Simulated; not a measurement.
# The vacancy V_Ga in GaN (F-43m) at charge −3

Aim: the structure, spin and electronic states of V_Ga in GaN (F-43m) with charge −3. The model is a cell of 54 host atoms with 1 Ga taken out.

Main program and level: unnamed code; plane-wave PAW DFT, r2SCAN and HSE06; relaxation and single points of a defect supercell at fixed charge in a uniform background.

### Step 1. The starting structure

The cell holds 53 atoms: 26 Ga and 27 N. Its edges and angles: a = 9.542 Å, b = 9.542 Å, c = 9.542 Å, α = 60.0°, β = 60.0°, γ = 60.0°. It derives from GaN (space group F-43m). Nearest the centre at fractional (0.333, 0.667, 0.667): N34 at 1.95 Å, N30 at 1.95 Å, N18 at 1.95 Å, N35 at 1.95 Å, Ga17 at 3.18 Å, Ga5 at 3.18 Å, Ga13 at 3.18 Å, Ga23 at 3.18 Å. The cell carries charge −3.

Structure file:

```xyz
53
Lattice="0.0000 6.7473 6.7473 6.7473 0.0000 6.7473 6.7473 6.7473 0.0000" Properties=species:S:1:pos:R:3 pbc="T T T"
Ga    0.0000    0.0000    0.0000
N     1.1245    1.1245    1.1245
Ga    2.2491    2.2491    0.0000
N     3.3736    3.3736    1.1245
Ga    4.4982    4.4982    0.0000
N     5.6227    5.6227    1.1245
Ga    2.2491    0.0000    2.2491
N     3.3736    1.1245    3.3736
Ga    4.4981    2.2491    2.2491
N     5.6228    3.3736    3.3736
Ga    6.7473    4.4982    2.2491
N     7.8719    5.6227    3.3736
Ga    4.4982    0.0000    4.4982
N     5.6227    1.1245    5.6227
Ga    6.7473    2.2491    4.4982
N     7.8719    3.3736    5.6227
Ga    8.9964    4.4982    4.4982
N    10.1209    5.6227    5.6227
Ga    0.0000    2.2491    2.2491
N     1.1245    3.3736    3.3736
Ga    2.2491    4.4981    2.2491
N     3.3736    5.6228    3.3736
Ga    4.4982    6.7473    2.2491
N     5.6227    7.8719    3.3736
Ga    2.2491    2.2491    4.4981
N     3.3736    3.3736    5.6228
Ga    4.4981    4.4981    4.4981
N     5.6228    5.6228    5.6228
Ga    6.7473    6.7473    4.4981
N     7.8719    7.8719    5.6228
Ga    4.4982    2.2491    6.7473
N     5.6227    3.3736    7.8719
Ga    6.7473    4.4981    6.7473
N     7.8719    5.6228    7.8719
N    10.1209    7.8719    7.8719
Ga    0.0000    4.4982    4.4982
N     1.1245    5.6227    5.6227
Ga    2.2491    6.7473    4.4982
N     3.3736    7.8719    5.6227
Ga    4.4982    8.9964    4.4982
N     5.6227   10.1209    5.6227
Ga    2.2491    4.4982    6.7473
N     3.3736    5.6227    7.8719
Ga    4.4981    6.7473    6.7473
N     5.6228    7.8719    7.8719
Ga    6.7473    8.9964    6.7473
N     7.8719   10.1209    7.8719
Ga    4.4982    4.4982    8.9964
N     5.6227    5.6227   10.1209
Ga    6.7473    6.7473    8.9964
N     7.8719    7.8719   10.1209
Ga    8.9964    8.9964    8.9964
N    10.1209   10.1209   10.1209
```

Known beforehand: the electronic dielectric constant, 6.00, and the static one, 10.56, computed on the host (DFPT, PBEsol).

The cell's shortest repeat is 9.5 Å.

### Step 2. Relaxation, r2SCAN

Each atom starts 0.05 Å or so off its site in a random direction: a symmetric start keeps its symmetry, and would miss off-centre moves and Jahn–Teller distortions. Forces are taken on a 2×2×2 shifted mesh. The cell holds 3 electrons more than the neutral one, with a uniform background that keeps it neutral on the whole.

qm3.relax/input.yaml

```yaml
crystal:
  lattice:
    - [0.0, 2.24909695, 2.24909695]
    - [2.24909695, 0.0, 2.24909695]
    - [2.24909695, 2.24909695, 0.0]
  atoms:
    - { symbol: Ga, position: [0.0, 0.0, 0.0] }
    - { symbol: "N", position: [0.25, 0.25, 0.25] }
  supercell: [3, 3, 3]
  defects: [{ vacancy: 34 }]
total_charge: -3
basis:
  ecutwfc: 500
  xc_grid: 2
hamiltonian:
  xc: r2scan
  pseudopotentials: { kind: paw, paw: { folder: soft_1 } }
kpoints:
  mp_grid: { grid: [2, 2, 2], shift: [0.5, 0.5, 0.5] }
scf:
  occupations: { method: fixed }
  max_iter: 60
output:
  forces: true
  charged_corrections:
    epsilon: 6.0
    static_epsilon: 10.56
    defect_position: [0.333333, 0.666667, 0.666667]
relax:
  f_tol: 0.02
  max_steps: 60
  random_displacement: { amplitude: 0.05, seed: 1283 }
checkpoint:
  write: "../qm3.relax.run"
  compress: false
  write_wavefunctions: true
  write_every: 100000
```

Launch:

```
> dft run input.yaml --threads 32 --pin off --max-ram 84787MiB --backend cuda --events-out ev --progress --plain --runs-dir out --max-vram 78GiB
```

Numbers of over 12 decimals in the logs are rounded to 6 here.

Output:

```text
[... repeated set-up lines and file paths are left out, and long positions are rounded to six places ...]
Engine: dft, aarch64-unknown-linux-gnu
Pseudopotentials: kind: paw
Pseudopotential: Ga, paw, valence charge 13, recommended cutoff 500 eV (meta_gga), soft_1/Ga.paw
Pseudopotential: N, paw, valence charge 5, recommended cutoff 500 eV (meta_gga), soft_1/N.paw
Functional definition: r2SCAN
  parameter k0 = 0.174
  parameter k1 = 0.065
  parameter a1 = 4.9479
  exchange = r2scan_x(k0 = k0, k1 = k1, a1 = a1)
  correlation = r2scan_c
[...]
Crystal: 53 atoms, lattice volume = 614.353 Å³
Basis set: ecut = 500 eV, 15593 PW (Γ), exchange–correlation on 144×144×144 points (8 copies of the dense FFT grid, shifted against one another)
Bands: 291, of which v1, the nominal top of the filled ones, is band 238 counted from 1 (237 counted from 0)
Symmetry: 1 space group operations
k-points: 4 of 8 (time reversal used)
Non-local potential: Ga, projectors of the file, l = 0: 2, l = 1: 2, l = 2: 3, l = 3: 1
Non-local potential: N, projectors of the file, l = 0: 2, l = 1: 2, l = 2: 1
PAW form: soft (Blöchl's): semilocal exchange-correlation on the pseudo side does not see the compensation charge
PAW frozen core: Ga, regenerated for the run's functional (the file was generated under x = pbe(κ = 0.804, μ = 0.219515), c = pbe(β = 0.066725))
PAW frozen core: N, regenerated for the run's functional (the file was generated under x = pbe(κ = 0.804, μ = 0.219515), c = pbe(β = 0.066725))
PAW one-centre angular grid: Ga, 590 points (default); XC on 160 Gauss nodes
PAW one-centre angular grid: N, 302 points (default); XC on 160 Gauss nodes
Initial density: superposition of atomic densities (chi_scale 0.1, normalization cell, long waves kept (reshape's long-wave potential 0.23 eV rms))
Initial wavefunctions: pseudopotential atomic-orbital guess
[...]
Functional: x = r2scan, c = r2scan; τ floored in thin density (d = 2e-4 eV/Å³)
SCF iter   1: F=—  HF=-108940.097467 eV  |Δ(HF+E_count)|=         —  Δρ=9.86e-2  dr2=6.02e1  dr2_τ=7.78e0  Hψ=3087
preconditioner: auto → Resta (q_TF=auto, 2.615 Å⁻¹)  ε∞=4.6  [insulator: Δε(μ)=2.071 eV  Ē_g=17.213 eV  n_scr=168 (ndim 8)  ℏωp=32.7 eV  f_vac=0.001  ε∞_Penn≈4.6]
SCF iter   2: F=—  HF=-108930.164232 eV  |Δ(HF+E_count)|=    9.93e0  Δρ=4.64e-2  dr2=7.79e0  dr2_τ=1.00e0  Hψ=2255
[...]
SCF iter   9: F=-108931.961592 eV  HF=-108931.961597 eV  |Δ(HF+E_count)|=   1.68e-5  Δρ=3.09e-5  dr2=7.00e-6  dr2_τ=6.62e-7  Hψ=3693
SCF 1 converged in 9 iterations: F = -108931.961592 eV  dr2 = 7.00e-6
  greatest PAW one-centre occupation: 0.995 electrons in one spin orbital (limit 2), on the Ga atom at site 16 (counted from 0), in its partial waves of l = 2
relax step   1: F+E_penalty+E_count = -108931.96159239 eV  Δ(F+E_penalty+E_count) = +0.000e0 eV  max|allowed force component| = 2.656e0 eV/Å  Δτ_max = 0.0000 Å  (9 SCF iters, dr2 threshold 1.00e-5 eV, accepted)
[... the SCF cycles and remarks between the steps are left out from here to the last step ...]
relax step   2: F+E_penalty+E_count = -108934.23447104 eV  Δ(F+E_penalty+E_count) = -2.273e0 eV  max|allowed force component| = 1.263e0 eV/Å  Δτ_max = 0.0896 Å  (6 SCF iters, dr2 threshold 1.00e-4 eV, accepted)
relax step   3: F+E_penalty+E_count = -108934.60219573 eV  Δ(F+E_penalty+E_count) = -3.677e-1 eV  max|allowed force component| = 6.498e-1 eV/Å  Δτ_max = 0.2000 Å  (6 SCF iters, dr2 threshold 9.97e-5 eV, accepted)
relax step   4: F+E_penalty+E_count = -108934.85058723 eV  Δ(F+E_penalty+E_count) = -2.484e-1 eV  max|allowed force component| = 7.098e-2 eV/Å  Δτ_max = 0.1055 Å  (6 SCF iters, dr2 threshold 9.55e-5 eV, accepted)
[...]
SCF iter   1: F=—  HF=-108934.849853 eV  |Δ(HF+E_count)|=         —  Δρ=6.69e-4  dr2=1.41e-3  dr2_τ=4.17e-3  Hψ=2644
[...]
SCF iter   6: F=-108934.853065 eV  HF=-108934.853065 eV  |Δ(HF+E_count)|=   8.49e-8  Δρ=4.02e-6  dr2=9.29e-8  dr2_τ=8.39e-9  Hψ=4295
SCF 5 converged in 6 iterations: F = -108934.853065 eV  dr2 = 9.29e-8
[...]
relax step   5: F+E_penalty+E_count = -108934.85306455 eV  Δ(F+E_penalty+E_count) = -2.477e-3 eV  max|allowed force component| = 1.922e-3 eV/Å  Δτ_max = 0.0082 Å  (6 SCF iters, accepted)
[...]
NSCF: frozen V_eff on 4 k-points
the band table was solved once a step of the walk had ended and its energy, with any forces and stress, was formed, with the checks that follow a solve (5346 applications of the Hamiltonian). They found nothing against the state; [...]
[...]
iter 1 solved again at ethr=2.00e-11 eV; its pass at ethr=3.10e-3 eV (dr2=9.51e-8 eV) is discarded
SCF iter   1: F=—  HF=-108934.853065 eV  |Δ(HF+E_count)|=         —  Δρ=4.02e-6  dr2=9.29e-8  dr2_τ=8.39e-9  Hψ=4188
[...]
SCF iter   2: F=-108934.853065 eV  HF=-108934.853065 eV  |Δ(HF+E_count)|=   6.56e-9  Δρ=1.86e-6  dr2=2.54e-8  dr2_τ=1.52e-9  Hψ=3343
SCF 6 converged in 2 iterations: F = -108934.853065 eV  dr2 = 2.54e-8
[...]
NSCF: frozen V_eff on 4 k-points
the band table was solved once a step of the walk had ended and its energy, with any forces and stress, was formed, with the checks that follow a solve (3906 applications of the Hamiltonian). They found nothing against the state; [...]
SCF converged after 2 iterations
Free energy (F): -108934.853065 eV
Harris-Foulkes:  -108934.853065 eV  (|F-HF|=7.70e-9)
Internal energy: -108934.853065 eV  (E = F + TS)
E sigma→0 (E₀):  -108934.853065 eV
Fermi energy:    10.066533 eV
--- Per-component energies (eV) ---
  E_band       = -581.466425
  E_kinetic    = 6421.129492
  E_local      = -38435.776734  (includes V_loc(G=0)·N_el)
  E_nonlocal   = -1341.904191
  E_hartree    = 24052.895115
  E_xc         = -3100.296568
  E_vxc        = -3766.526416  (∫ρ·V_xc dr)
  E_paw        = -55805.104600  (= ΣΔE_a)
  E_vpaw       = -11770.871044  (= ΣTr[D̂ρ^β])
  E_aug_tail   = 0.000545  (compensation charges beyond the density's cutoff)
  E_vtau       = 206.686547  (kinetic-family band-sum trace: ∫τ·v_τ [+ j·A + Jᵃ·Aᵃ] dr)
  E_ewald      = -40708.018176
  E_core_change = -17.777948  (= ΣΔE_core)
  E_smearing   = -0.000000  (= −TS)
  E_closure    = -0.000000  (closes the sum)
  E_deformation_potential = -52.786283  (in the stress; not in F)
  Σ components = -108934.853065   (vs F -108934.853065, Δ=0.00e0)
--- Forces (eV/Å), atoms counted from 1 ---
  atom   1  Ga     0.00016386    -0.00007822     0.00018395
  atom   2  N      0.00032391    -0.00079682    -0.00038922
  [... 2 atoms left out ...]
  atom   5  Ga    -0.00019849     0.00045806     0.00056420
  [... 1 atom left out ...]
  [... 47 more lines of this table ...]
  max |Σ_I F_I| component: 1.56e-3 eV/Å
--- Charged-cell corrections in eV (Makov–Payne, q = -3.000 e, ε = 10.560) ---
  F (periodic)     = -108934.853065  (uncorrected; the corrections below are reported, never added to it)
  E_corr1          = +2.084814  (monopole, q²α_M/2εL)
  F Makov-Payne    = -108932.768251  (F + E_corr1; no measured alignment; for a localised charge, not one spread in a band: unchecked)
  no potential alignment in this run, which stands beside a crystal: run the host's input off dft write-host-input, and read the two finished runs by dft place-levels (neither reads a slab, a wire or a sheet, whose cell leaves a vacuum)
--- Band table (eV) ---
  k-point 0: bands = ["-7.7641", "-7.3136", "-7.1821", "-7.1465", "-7.1465", "-7.0299", "-7.0298", "-6.9985", "-6.9798", "-6.9421", [... rest cut ...]
  k-point 1: bands = ["-7.6056", "-7.4282", "-7.2893", "-7.1943", "-7.1430", "-7.0596", "-6.9988", "-6.9881", "-6.9657", "-6.9306", [... rest cut ...]
--- Relaxed structure (5 steps of the walk, 5 accepted, 0 SCFs on fresh bases) ---
  F+E_penalty+E_count = -108934.85306455 eV   max|allowed force component| = 1.922e-3 eV/Å
  atoms:
    - { symbol: Ga, position: [0.001279, -0.001020, -0.001579] }
    - { symbol: N, position: [0.083380, 0.083525, 0.082974] }
    [... 2 atoms left out ...]
    - { symbol: Ga, position: [0.003746, -0.007979, 0.668547] }
    [... 1 atom left out ...]
  [... 47 more lines of this table ...]
```

The job ended after 5.9 s (1 × NVIDIA GB200 with 32 threads of Arm Neoverse V2, shared host; peak memory 2.2 GiB).

The steps of the relaxation:

```csv
step,energy less that of the first step (eV),largest force component (eV/Å)
1,0.0000,2.6558
2,-2.2729,1.2628
3,-2.6406,0.6498
4,-2.8890,0.0710
5,-2.8915,0.0019
```

The atoms that moved most (Å, from the sites as typed, ahead of the random displacement, the mean shift of all atoms taken out):

```csv
atom,dx,dy,dz,length
N35,0.063,0.063,0.063,0.109
N34,-0.063,-0.063,0.063,0.109
N18,0.063,-0.063,-0.063,0.109
N30,-0.062,0.063,-0.063,0.108
Ga29,0.040,0.031,0.040,0.064
Ga17,0.030,0.040,0.040,0.064
Ga21,-0.030,0.040,-0.040,0.064
Ga33,0.040,0.040,0.030,0.064
```

The largest force component ends at 0.0019 eV/Å, within the tolerance of 0.02 eV/Å. The energy fell by 2.89 eV, counted from the randomly displaced start.

The atoms nearest to the centre after the run:

```csv
atom,distance (Å)
N30,2.055
N18,2.056
N35,2.056
N34,2.060
Ga25,3.122
Ga31,3.122
Ga13,3.122
Ga29,3.124
Ga46,3.124
Ga52,3.124
Ga17,3.124
Ga23,3.125
Ga5,3.125
Ga50,3.127
Ga33,3.127
Ga21,3.127
```

(Part 1 of 2 ends here.)

[Logs are printed without paths, hosts, clocks, repeated set-up lines and the standing remarks that a program may print on its own settings, such as how far it seeks lower states.]

[Hosts, paths, dates, database ids (printed as entryN), source tags and the programs' standing remarks are cut or masked in the printed files.]

[A defect's name tells the site on which it was built; relaxed atoms can leave that site.]

[For some hosts the program warned that the k-mesh of the response run may be too coarse for force constants and the static dielectric constant; such warnings are not shown here.]
